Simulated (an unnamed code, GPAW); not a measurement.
## Optical response of a layer of BiP (model structure)

Wanted: the polarisability per area and the absorbance of a BiP (model structure) sheet. The structure is a model built here, which may or may not match a known phase. The cell is first relaxed with the unnamed code.

Calculated with GPAW 26.7.0; DFT, revPBE, plane-wave PAW (GPAW data sets), scalar-relativistic, RPA, optical limit.

**1. Starting point**

The cell holds 2 atoms: 1 Bi and 1 P. Its edges and angles: a = 4.111 Å, b = 4.111 Å, c = 26.508 Å, α = 90.0°, β = 90.0°, γ = 60.0°. All As replaced by Bi in a single layer of AsP. Vacuum lies along c. The height across the vacuum is the one that the program set for its solve, not the one typed.

As a file:

```cif
data_structure
_symmetry_space_group_name_H-M 'P 1'
_symmetry_Int_Tables_number 1
_cell_length_a 4.1109
_cell_length_b 4.1109
_cell_length_c 26.5076
_cell_angle_alpha 90.000
_cell_angle_beta 90.000
_cell_angle_gamma 60.000
_cell_volume 387.94
loop_
_atom_site_label
_atom_site_type_symbol
_atom_site_fract_x
_atom_site_fract_y
_atom_site_fract_z
_atom_site_occupancy
Bi1 Bi 0.66667 0.66667 0.35023 1
P2 P 0.00000 0.00000 0.29916 1
```

**2. Relaxation**

Spectra hang on bond lengths, so the cell is first brought to its minimum.

This step: DFT, revPBE, plane-wave PAW, default files, scalar-relativistic, relaxation (unnamed code).

Contents of input.yaml:

```yaml
crystal:
  lattice:
    - [4.1108635524, -2.9e-09, 0.0]
    - [2.0554317787, 3.5601122665, 0.0]
    - [0.0, 0.0, 17.21363121]
  atoms:
    - { symbol: Bi, position: [0.6666666667, 0.6666666667, 0.53932318] }
    - { symbol: P, position: [0.0, 0.0, 0.46067682] }
  periodic: [true, true, false]
kpoints:
  mp_grid: { grid: [6, 6, 1] }
scf:
  occupations: { method: fermi_dirac, width: 0.05 }
hamiltonian:
  xc: revpbe
output:
  forces: true
  stress: true
relax:
  f_tol: 0.02
  max_steps: 50
  cell: {}
```

The run is started by

```console
dft run input.yaml --threads 1 --pin off --max-ram 4096MiB --backend cpu --events-out ev --progress --plain --runs-dir out
```

Numbers of over 12 decimals in the logs are rounded to 6 here.

Log:

```text
Warning: crystal.periodic: the lattice vector that does not repeat stood 0.000° off the slab's normal, 17.214 Å along it as the deck builds it. The run solves the slab on a vector along the normal, 26.508 Å long, with every atom where it was (on the deck's vector they left 15.86 Å outside them, and the widest stretch free of ions among them is 1.35 Å). A fractional position that the run reports is one of the run's ce [...]
crystal.periodic: the lattice vector that does not repeat stood 0.000° off the slab's normal, 17.214 Å along it as the deck builds it. The run solves the slab on a vector along the normal, 26.508 Å long, with every atom where it was (on the deck's vector they left 15.86 Å outside them, and the widest stretch free of ions among them is 1.35 Å). A fractional position that the run reports is one of the run's cell, which [...]
Engine: dft, aarch64-unknown-linux-gnu
Pseudopotentials: kind: paw
Pseudopotential: Bi, paw, valence charge 15, recommended cutoff 420 eV (normal), Bi.paw
Pseudopotential: P, paw, valence charge 5, recommended cutoff 420 eV (normal), P.paw
Functional definition: revPBE
  parameter kappa = 1.245
  parameter beta = 0.066725
  exchange = pbe_x(kappa = kappa, mu = beta*pi^2/3)
  correlation = pbe_c(beta = beta)
Crystal: 2 atoms, lattice volume = 387.942 Å³
Basis set: ecut = 420 eV, 7541 PW (Γ), exchange–correlation on 60×60×360 points (8 copies of the dense FFT grid, shifted against one another)
Bands: 14, of which v1, the nominal top of the filled ones, is band 10 counted from 1 (9 counted from 0)
Symmetry: 6 space group operations
Space group: P3m1 (ITA 156), of the structure as read, at distance tolerance 7.3e-5 Å
k-points: 7 of 36 (time reversal used)
Non-local potential: Bi, projectors of the file, l = 0: 2, l = 1: 2, l = 2: 2, l = 3: 2
Non-local potential: P, projectors of the file, l = 0: 2, l = 1: 2, l = 2: 2
PAW form: soft (Blöchl's): semilocal exchange-correlation on the pseudo side does not see the compensation charge
PAW frozen core: Bi, regenerated for the run's functional, and the local potential with it (the file was generated under x = pbe(κ = 0.804, μ = 0.219515), c = pbe(β = 0.066725))
PAW frozen core: P, regenerated for the run's functional, and the local potential with it (the file was generated under x = pbe(κ = 0.804, μ = 0.219515), c = pbe(β = 0.066725))
PAW one-centre angular grid: Bi, 590 points (default); XC on 64 Gauss nodes
PAW one-centre angular grid: P, 110 points (default); XC on 64 Gauss nodes
Initial density: superposition of atomic densities (neutral atoms: chi_scale 0, normalization atom), corrected by the library's trained network
Initial wavefunctions: pseudopotential atomic-orbital guess
Functional: x = revpbe(κ = 1.245, μ = 0.219515), c = pbe(β = 0.066725)
SCF iter   1: F=—  HF=-13165.221053 eV  |F-HF|=—  |Δ(HF+E_count)|=         —  Δρ=1.24e-3  dr2=1.10e-2  ethr=1.77e-3  ⟨swp⟩=11.7  Hψ=928  notcnv=0
preconditioner: auto → none  [insulator: Δε(μ)=0.497 eV  Ē_g=8.382 eV  σ=0.050 eV  W_gap=0.98  n_scr=14 (ndim 8)  ℏωp=6.0 eV  f_vac=0.776  D(μ)=0.03/eV (n_scr^D=0)  ε∞_Penn≈1.5]
SCF iter   2: F=—  HF=-13165.221452 eV  |F-HF|=—  |Δ(HF+E_count)|=   3.99e-4  Δρ=4.07e-4  dr2=3.06e-3  ethr=5.48e-5  ⟨swp⟩=3.0  Hψ=272  notcnv=0
SCF iter   3: F=—  HF=-13165.222651 eV  |F-HF|=—  |Δ(HF+E_count)|=   1.20e-3  Δρ=5.04e-4  dr2=8.85e-3  ethr=1.53e-5  ⟨swp⟩=3.9  Hψ=209  notcnv=0  recentre
SCF iter   4: F=—  HF=-13165.221765 eV  |F-HF|=—  |Δ(HF+E_count)|=   8.86e-4  Δρ=2.17e-4  dr2=5.99e-4  ethr=1.53e-5  ⟨swp⟩=2.3  Hψ=132  notcnv=0
SCF iter   5: F=—  HF=-13165.222339 eV  |F-HF|=—  |Δ(HF+E_count)|=   5.74e-4  Δρ=5.88e-5  dr2=2.14e-5  ethr=3.00e-6  ⟨swp⟩=3.0  Hψ=159  notcnv=0
SCF iter   6: F=—  HF=-13165.222394 eV  |F-HF|=—  |Δ(HF+E_count)|=   5.43e-5  Δρ=2.54e-5  dr2=2.46e-6  ethr=1.07e-7  ⟨swp⟩=3.9  Hψ=214  notcnv=0
SCF iter   7: F=—  HF=-13165.222397 eV  |F-HF|=—  |Δ(HF+E_count)|=   3.26e-6  Δρ=6.95e-6  dr2=2.26e-7  ethr=1.23e-8  ⟨swp⟩=3.1  Hψ=200  notcnv=0
SCF iter   8: F=-13165.222397 eV  HF=-13165.222397 eV  |F-HF|=2.96e-8  |Δ(HF+E_count)|=   3.42e-7  Δρ=1.76e-6  dr2=1.02e-8  ethr=5.00e-10  ⟨swp⟩=7.0  Hψ=460  notcnv=0
SCF 1 converged in 8 iterations: F = -13165.222397 eV  dr2 = 1.02e-8
  greatest PAW one-centre occupation: 0.987 electrons in one spin orbital (limit 2), on the Bi atom at site 0 (counted from 0), in its partial waves of l = 2
relax step   1: F+E_penalty+E_count = -13165.22239723 eV  Δ(F+E_penalty+E_count) = +0.000e0 eV  max|allowed force component| = 3.922e-1 eV/Å  Δτ_max = 0.0000 Å  P = -1.475 N/m  Ω = 387.942 Å³  fix = [c, alpha, beta]  reactions: c +0.000 N/m  (8 SCF iters, dr2 threshold 1.00e-7 eV, accepted)
Crystal: 2 atoms, lattice volume = 363.619 Å³
Basis set: ecut = 420 eV, 7157 PW (Γ), exchange–correlation on 60×60×360 points (8 copies of the dense FFT grid, shifted against one another)
Initial density: handed on by an earlier stage of this run
Initial wavefunctions: those handed on with the density
iter 1 solved again at ethr=2.96e-4 eV; its pass at ethr=3.10e-3 eV (dr2=5.91e-2 eV) is discarded
SCF iter   1: F=—  HF=-13165.209878 eV  |F-HF|=—  |Δ(HF+E_count)|=         —  Δρ=3.21e-3  dr2=5.95e-2  ethr=2.96e-4  ⟨swp⟩=2.1  Hψ=1039  notcnv=0
preconditioner: auto → none  [insulator: Δε(μ)=1.276 eV  Ē_g=8.167 eV  σ=0.050 eV  W_gap=1.00  n_scr=14 (ndim 8)  ℏωp=6.2 eV  f_vac=0.766  D(μ)=0.00/eV (n_scr^D=0)  ε∞_Penn≈1.6]
SCF iter   2: F=—  HF=-13165.192718 eV  |F-HF|=—  |Δ(HF+E_count)|=   1.72e-2  Δρ=1.47e-3  dr2=1.25e-2  ethr=2.96e-4  ⟨swp⟩=3.7  Hψ=222  notcnv=0
SCF iter   3: F=—  HF=-13165.201000 eV  |F-HF|=—  |Δ(HF+E_count)|=   8.28e-3  Δρ=1.77e-3  dr2=1.06e-1  ethr=6.23e-5  ⟨swp⟩=3.4  Hψ=202  notcnv=0  recentre
SCF iter   4: F=—  HF=-13165.191457 eV  |F-HF|=—  |Δ(HF+E_count)|=   9.54e-3  Δρ=7.07e-4  dr2=4.32e-3  ethr=6.23e-5  ⟨swp⟩=3.4  Hψ=173  notcnv=0
SCF iter   5: F=—  HF=-13165.191175 eV  |F-HF|=—  |Δ(HF+E_count)|=   2.82e-4  Δρ=1.70e-4  dr2=6.14e-5  ethr=2.16e-5  ⟨swp⟩=2.0  Hψ=134  notcnv=0
SCF iter   6: F=—  HF=-13165.191172 eV  |F-HF|=—  |Δ(HF+E_count)|=   2.82e-6  Δρ=2.86e-5  dr2=7.08e-6  ethr=3.07e-7  ⟨swp⟩=3.4  Hψ=209  notcnv=0
SCF iter   7: F=—  HF=-13165.191171 eV  |F-HF|=—  |Δ(HF+E_count)|=   1.09e-6  Δρ=1.08e-5  dr2=3.69e-7  ethr=3.54e-8  ⟨swp⟩=2.7  Hψ=159  notcnv=0
SCF iter   8: F=-13165.191171 eV  HF=-13165.191171 eV  |F-HF|=5.19e-9  |Δ(HF+E_count)|=   1.05e-7  Δρ=2.86e-6  dr2=1.99e-8  ethr=1.00e-9  ⟨swp⟩=7.0  Hψ=457  notcnv=0
SCF 2 converged in 8 iterations: F = -13165.191171 eV  dr2 = 1.99e-8
[...]
SCF iter   1: F=—  HF=-13165.286183 eV  |F-HF|=—  |Δ(HF+E_count)|=         —  Δρ=2.26e-3  dr2=3.06e-2  ethr=1.53e-4  ⟨swp⟩=2.6  Hψ=970  notcnv=0
preconditioner: auto → none  [insulator: Δε(μ)=1.088 eV  Ē_g=8.307 eV  σ=0.050 eV  W_gap=1.00  n_scr=14 (ndim 8)  ℏωp=6.1 eV  f_vac=0.778  D(μ)=0.00/eV (n_scr^D=0)  ε∞_Penn≈1.5]
SCF iter   2: F=—  HF=-13165.276538 eV  |F-HF|=—  |Δ(HF+E_count)|=   9.65e-3  Δρ=9.91e-4  dr2=2.85e-3  ethr=1.53e-4  ⟨swp⟩=3.4  Hψ=200  notcnv=0
SCF iter   3: F=—  HF=-13165.276652 eV  |F-HF|=—  |Δ(HF+E_count)|=   1.15e-4  Δρ=5.84e-4  dr2=6.32e-3  ethr=1.42e-5  ⟨swp⟩=3.9  Hψ=189  notcnv=0
SCF iter   4: F=—  HF=-13165.277015 eV  |F-HF|=—  |Δ(HF+E_count)|=   3.62e-4  Δρ=5.24e-4  dr2=9.44e-3  ethr=1.42e-5  ⟨swp⟩=3.3  Hψ=203  notcnv=0
SCF iter   5: F=—  HF=-13165.276055 eV  |F-HF|=—  |Δ(HF+E_count)|=   9.60e-4  Δρ=1.65e-4  dr2=5.75e-4  ethr=1.42e-5  ⟨swp⟩=2.1  Hψ=124  notcnv=0
SCF iter   6: F=—  HF=-13165.276003 eV  |F-HF|=—  |Δ(HF+E_count)|=   5.23e-5  Δρ=2.82e-5  dr2=1.39e-5  ethr=2.87e-6  ⟨swp⟩=2.1  Hψ=127  notcnv=0
SCF iter   7: F=—  HF=-13165.275986 eV  |F-HF|=—  |Δ(HF+E_count)|=   1.63e-5  Δρ=4.46e-6  dr2=9.26e-8  ethr=6.96e-8  ⟨swp⟩=2.1  Hψ=186  notcnv=0
SCF iter   8: F=—  HF=-13165.276011 eV  |F-HF|=—  |Δ(HF+E_count)|=   2.51e-5  Δρ=1.64e-6  dr2=1.20e-8  ethr=4.63e-10  ⟨swp⟩=4.0  Hψ=240  notcnv=0
SCF iter   9: F=—  HF=-13165.276011 eV  |F-HF|=—  |Δ(HF+E_count)|=   2.56e-9  Δρ=5.72e-7  dr2=1.08e-9  ethr=5.99e-11  ⟨swp⟩=3.1  Hψ=177  notcnv=0
SCF iter  10: F=—  HF=-13165.276011 eV  |F-HF|=—  |Δ(HF+E_count)|=  1.06e-10  Δρ=2.50e-7  dr2=3.09e-10  ethr=5.39e-12  ⟨swp⟩=2.4  Hψ=183  notcnv=0
SCF iter  11: F=-13165.276011 eV  HF=-13165.276011 eV  |F-HF|=5.46e-12  |Δ(HF+E_count)|=  8.37e-11  Δρ=3.48e-8  dr2=7.86e-12  ethr=1.00e-12  ⟨swp⟩=8.3  Hψ=723  notcnv=0
SCF 3 converged in 11 iterations: F = -13165.276011 eV  dr2 = 7.86e-12
relax step   3: F+E_penalty+E_count = -13165.27601130 eV  Δ(F+E_penalty+E_count) = -5.361e-2 eV  max|allowed force component| = 7.021e-2 eV/Å  Δτ_max = 0.0396 Å  P = -1.353 N/m  Ω = 376.060 Å³  energy of the carried Pulay correction = +2.773e-4 eV  fix = [c, alpha, beta]  reactions: c -0.000 N/m  (11 SCF iters, accepted)
[...]
relax step   4: F+E_penalty+E_count = -13165.29005805 eV  Δ(F+E_penalty+E_count) = -1.405e-2 eV  max|allowed force component| = 1.045e-1 eV/Å  Δτ_max = 0.0066 Å  P = -1.126 N/m  Ω = 370.903 Å³  energy of the carried Pulay correction = +4.003e-4 eV  fix = [c, alpha, beta]  reactions: c -0.000 N/m  (6 SCF iters, dr2 threshold 2.00e-7 eV, accepted)
[...]
relax step   5: F+E_penalty+E_count = -13165.31382239 eV  Δ(F+E_penalty+E_count) = -2.376e-2 eV  max|allowed force component| = 5.752e-2 eV/Å  Δτ_max = 0.0156 Å  P = +0.071 N/m  Ω = 351.147 Å³  energy of the carried Pulay correction = +8.877e-4 eV  fix = [c, alpha, beta]  reactions: c +0.000 N/m  (7 SCF iters, dr2 threshold 2.00e-7 eV, accepted)
[...]
relax step   6: F+E_penalty+E_count = -13165.31419127 eV  Δ(F+E_penalty+E_count) = -3.689e-4 eV  max|allowed force component| = 4.197e-3 eV/Å  Δτ_max = 0.0044 Å  P = -0.000 N/m  Ω = 352.857 Å³  energy of the carried Pulay correction = +8.445e-4 eV  fix = [c, alpha, beta]  reactions: c -0.000 N/m  (5 SCF iters, dr2 threshold 2.00e-7 eV, accepted)
Basis set: ecut = 420 eV, 7001 PW (Γ), exchange–correlation on 54×54×360 points (8 copies of the dense FFT grid, shifted against one another)
Initial wavefunctions: pseudopotential atomic-orbital guess (no wavefunctions were taken with the density)
iter 1 solved again at ethr=1.06e-6 eV; its pass at ethr=3.10e-3 eV (dr2=2.12e-4 eV) is discarded
SCF iter   1: F=—  HF=-13165.313377 eV  |F-HF|=—  |Δ(HF+E_count)|=         —  Δρ=4.09e-5  dr2=1.16e-6  ethr=1.06e-6  ⟨swp⟩=5.4  Hψ=1366  notcnv=0
preconditioner: auto → none  [insulator: Δε(μ)=1.437 eV  Ē_g=8.536 eV  σ=0.050 eV  W_gap=1.00  n_scr=14 (ndim 8)  ℏωp=6.3 eV  f_vac=0.774  D(μ)=0.00/eV (n_scr^D=0)  ε∞_Penn≈1.5]
SCF iter   2: F=—  HF=-13165.313401 eV  |F-HF|=—  |Δ(HF+E_count)|=   2.47e-5  Δρ=1.92e-5  dr2=2.26e-7  ethr=5.78e-9  ⟨swp⟩=3.3  Hψ=214  notcnv=0
SCF iter   3: F=—  HF=-13165.313402 eV  |F-HF|=—  |Δ(HF+E_count)|=   5.55e-7  Δρ=5.06e-6  dr2=6.19e-7  ethr=1.13e-9  ⟨swp⟩=3.6  Hψ=214  notcnv=0  recentre
SCF iter   4: F=—  HF=-13165.313402 eV  |F-HF|=—  |Δ(HF+E_count)|=   4.40e-8  Δρ=4.23e-6  dr2=2.18e-7  ethr=1.13e-9  ⟨swp⟩=3.0  Hψ=164  notcnv=0
SCF iter   5: F=—  HF=-13165.313402 eV  |F-HF|=—  |Δ(HF+E_count)|=   1.74e-9  Δρ=9.56e-7  dr2=1.29e-9  ethr=1.09e-9  ⟨swp⟩=1.7  Hψ=104  notcnv=0
SCF iter   6: F=—  HF=-13165.313402 eV  |F-HF|=—  |Δ(HF+E_count)|=   1.52e-9  Δρ=2.25e-7  dr2=1.58e-10  ethr=6.43e-12  ⟨swp⟩=3.7  Hψ=219  notcnv=0
SCF iter   7: F=-13165.313402 eV  HF=-13165.313402 eV  |F-HF|=1.82e-11  |Δ(HF+E_count)|=  1.04e-10  Δρ=5.81e-8  dr2=8.14e-12  ethr=1.00e-12  ⟨swp⟩=7.9  Hψ=692  notcnv=0
SCF 7 converged in 7 iterations: F = -13165.313402 eV  dr2 = 8.14e-12
relax step   7: F+E_penalty+E_count = -13165.31340176 eV  Δ(F+E_penalty+E_count) = +7.895e-4 eV  max|allowed force component| = 4.080e-3 eV/Å  Δτ_max = 0.0000 Å  P = -0.001 N/m  Ω = 352.857 Å³  fix = [c, alpha, beta]  reactions: c -0.000 N/m  stress off target by 1.35e-3 N/m on what of the cell is left free  SCF on the basis re-selected at this cell (its energy is not comparable with the rows above)  (7 SCF iters)
basis re-selected at this cell: Δ(F+E_penalty+E_count) = +7.895e-4 eV, ΔP = -0.001 N/m vs the last step (what re-selecting the basis moved, of the pressure what is left beyond the Pulay correction that the steps carried, after the strain that the cell walked since its last selection, with what the two solves' SCF thresholds leave and, on support functions, any second-order correction that the steps lacked; it is no measure of the basis error at this ecutwfc). The dense FFT grid was sized anew with the basis: this SCF ran on 27×27×180 points, the steps before it on 30×30×180, so part of this shift can come from that change (see relax.cell in the input reference). [rest of the remark cut]
SCF converged after 7 iterations
Free energy (F): -13165.313402 eV
Harris-Foulkes:  -13165.313402 eV  (|F-HF|=1.82e-11)
Internal energy: -13165.313402 eV  (E = F + TS)
E sigma→0 (E₀):  -13165.313402 eV
Entropy (-TS):   -0.000000 eV (-0.000 meV/atom)
Fermi energy:    -4.436411 eV
--- Per-component energies (eV) ---
  E_band       = -371.636578
  E_kinetic    = 369.260863
  E_local      = -17057.420255  (includes V_loc(G=0)·N_el)
  E_nonlocal   = 593.508186
  E_hartree    = 8109.323017
  E_xc         = -210.819043
  E_vxc        = -201.843300  (∫ρ·V_xc dr)
  E_paw        = -11246.399933  (= ΣΔE_a)
  E_vpaw       = -293.787780  (= ΣTr[D̂ρ^β])
  E_aug_tail   = -0.000414  (compensation charges beyond the density's cutoff)
  E_ewald      = 6277.216554
  E_core_change = 0.017624  (= ΣΔE_core)
  E_smearing   = -0.000000  (= −TS)
  E_closure    = -0.000000  (closes the sum)
  Σ components = -13165.313402   (vs F -13165.313402, Δ=0.00e0)
--- Forces (eV/Å), atoms counted from 1 ---
  atom   1  Bi    -0.00000000    -0.00000000    -0.00407969
  atom   2  P      0.00000000     0.00000000     0.00407934
  max |Σ_I F_I| component: 3.49e-7 eV/Å
--- 2D stress c σ (N/m, compression-positive) ---
       -0.001354      -0.000000      -0.000000
        0.000000      -0.001354      -0.000000
       -0.000000      -0.000000      -0.000000
  P = ½ c Tr σ = -0.0014 N/m
--- Relaxed structure (6 steps of the walk, 5 accepted, 1 SCFs on fresh bases) ---
  F+E_penalty+E_count = -13165.31340176 eV   max|allowed force component| = 4.080e-3 eV/Å   (the final SCF, on the basis selected at the relaxed cell)
  cell:  # Å, volume = 352.8566 Å³
    - [3.920566, -2.75943764264818e-9, 0]
    - [1.960283, 3.395310, 0]
    - [0, 0, 26.507579]
  atoms:
    - { symbol: Bi, position: [0.666667, 0.666667, 0.352394] }
    - { symbol: P, position: [1.2335811386160037e-17, 0, 0.296991] }
```

Run time: 27 s. Hardware: 1 thread of Arm Neoverse V1, shared host; peak memory 0.52 GiB.

With the open boundary the program solves in a cell lengthened to 26.5 Å along the normal; volumes below are of that cell.

The steps of the relaxation:

```tsv
step	energy less that of the first step (eV)	largest force component (eV/Å)	volume (Å³)
1	0.0000	0.3922	387.94
2	0.0312	1.3773	363.62
3	-0.0536	0.0702	376.06
4	-0.0677	0.1045	370.90
5	-0.0914	0.0575	351.15
6	-0.0918	0.0042	352.86
7*	-0.0910	0.0041	352.86
```

Relaxation steps marked * repeat the geometry before them on a plane-wave basis chosen anew for their cell, so energy and pressure can jump there. Relaxation step 2 was tried and not accepted.

The run keeps the 6 symmetry operations that it works with, so distortions that break them were not tested.

```tsv
cell as run	before	after	change
a (Å)	4.111	3.921	-4.6 %
b (Å)	4.111	3.921	-4.6 %
```

The atoms that moved most (Å, along periodic axes as changes of fractional coordinates times the final cell, across vacuum about the mean position):

```tsv
atom	dx	dy	dz	length
Bi1	0.000	0.000	0.057	0.057
P2	0.000	0.000	-0.057	0.057
```

Final coordinates:

```
Bi P
1.0
     3.92057    0.00000    0.00000
     1.96028    3.39531    0.00000
     0.00000    0.00000   26.50758
Bi P
1 1
Direct
  0.66667 0.66667 0.35239
  0.00000 0.00000 0.29699
```

The relaxation ends with a largest force component of 0.0041 eV/Å.

[end of part 1 of 2]

[Machine, clock and banner lines and Python warnings are left out of the logs.]

[Logs are printed without paths, hosts, clocks, repeated set-up lines and the standing remarks that a program may print on its own settings, such as how far it seeks lower states.]

[Hosts, paths, dates, database ids (printed as entryN), source tags and the programs' standing remarks are cut or masked in the printed files.]
